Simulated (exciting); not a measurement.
Consider Li2TiO3, space group Immm.

```xyz
6
Lattice="-1.4737 1.9936 4.5367 1.4737 -1.9936 4.5367 1.4737 1.9936 -4.5367" Properties=species:S:1:pos:R:3 pbc="T T T"
Ti    0.0000    0.0000    0.0000
O     0.0000    1.9936    3.1969
O     1.4737    0.0000    1.3397
O     0.0000    1.9936    0.0000
Li    0.0000    0.0000    2.9942
Li    0.0000    0.0000    6.0792
```

Absorber: atom 1, with 6 O at 1.99 Å (octahedral, site symmetry mmm). Method: exciting, all-electron LAPW+lo, LDA, spinor conduction states, exchange and screened direct term (singlet BSE), 2×2×2 shifted k points, 16 conduction spinor bands, |G+q| up to 4.5 bohr⁻¹ (4.9 in the exchange term), full RPA screening with nempty = 48, Lorentzian half width 0.25 eV.

Q: Predict the Ti L₂,₃ near-edge structure at this level.

Bound core exciton? Yes on this mesh: the first bright state (over 5 % of the brightest) lies at -2.88 eV from the Kohn–Sham onset and at -3.61 eV from the lowest bare transition of its own mesh; weaker or dark states reach down to -3.69 eV. Maxima (height): -2.8 eV (0.63), -0.8 eV (0.99), 2.7 eV (0.85) and 4.8 eV (1.00).

Energy from the Kohn–Sham onset, core level to the lowest empty state found on the meshes used; Im ε in relative units:

```
E (eV)  Im ε
 -5.25  0.01
 -5.00  0.02
 -4.75  0.02
 -4.50  0.02
 -4.25  0.03
 -4.00  0.05
 -3.75  0.08
 -3.50  0.14
 -3.25  0.24
 -3.00  0.50
 -2.75  0.55
 -2.50  0.24
 -2.25  0.13
 -2.00  0.11
 -1.75  0.12
 -1.50  0.16
 -1.25  0.27
 -1.00  0.59
 -0.75  0.99
 -0.50  0.74
 -0.25  0.50
  0.00  0.43
  0.25  0.21
  0.50  0.12
  0.75  0.08
  1.00  0.07
  1.25  0.06
  1.50  0.07
  1.75  0.08
  2.00  0.12
  2.25  0.21
  2.50  0.42
  2.75  0.85
  3.00  0.55
  3.25  0.24
  3.50  0.15
  3.75  0.12
  4.00  0.14
  4.25  0.22
  4.50  0.47
  4.75  0.95
  5.00  0.73
  5.25  0.35
  5.50  0.29
  5.75  0.23
  6.00  0.12
  6.25  0.08
  6.50  0.06
  6.75  0.05
  7.00  0.04
  7.25  0.03
  7.50  0.03
  7.75  0.03
  8.00  0.03
  8.25  0.03
  8.50  0.02
  8.75  0.02
```

With 8 k points the binding energies are rough, and the weak maxima beyond the white lines are largely noise of the mesh. The multiplet shape isn't converged in the kernel cutoffs, and the cutoff of the direct term wasn't varied. Measured L₃ and L₂ lines of such d⁰ ions are about equally strong. The zero comes from the unshifted 2×4×4 ground-state mesh; it is exact only where the band minimum lies on that mesh. The Kohn–Sham onset, 438 eV, is no photon energy (tabulated edge of the element: 453.8 eV): the scale needs a rigid shift. No quasiparticle correction widens the gap or stretches the bands. Charge-transfer satellites and vibrations lie outside this two-particle theory. The structure is a Materials Project entry, computed there, and may be a hypothetical form.

Wall times in the study that this comes from, which may hold more runs than are used here (exciting, LDA, LAPW, spin-orbit, Li2TiO3, 6 atoms), all on 8 MPI ranks of Arm Neoverse V1, shared host:

| run | k-mesh | empty bands | runs | wall time |
| --- | --- | --- | --- | --- |
| SCF | 2×4×4 | – | 2 | 94 s each |
| core-level BSE | 2×2×2 | 16 | 1 | 20 min |

Each time is that of one step. Some steps read the files of earlier runs, which need not all be listed here.

[Banner, clock and machine lines of the logs are left out without a mark of their own.]

[Logs are printed without paths, hosts, clocks, repeated set-up lines and the standing remarks that a program may print on its own settings, such as how far it seeks lower states.]

[Hosts, paths, dates, database ids (printed as entryN), source tags and the programs' standing remarks are cut or masked in the printed files.]
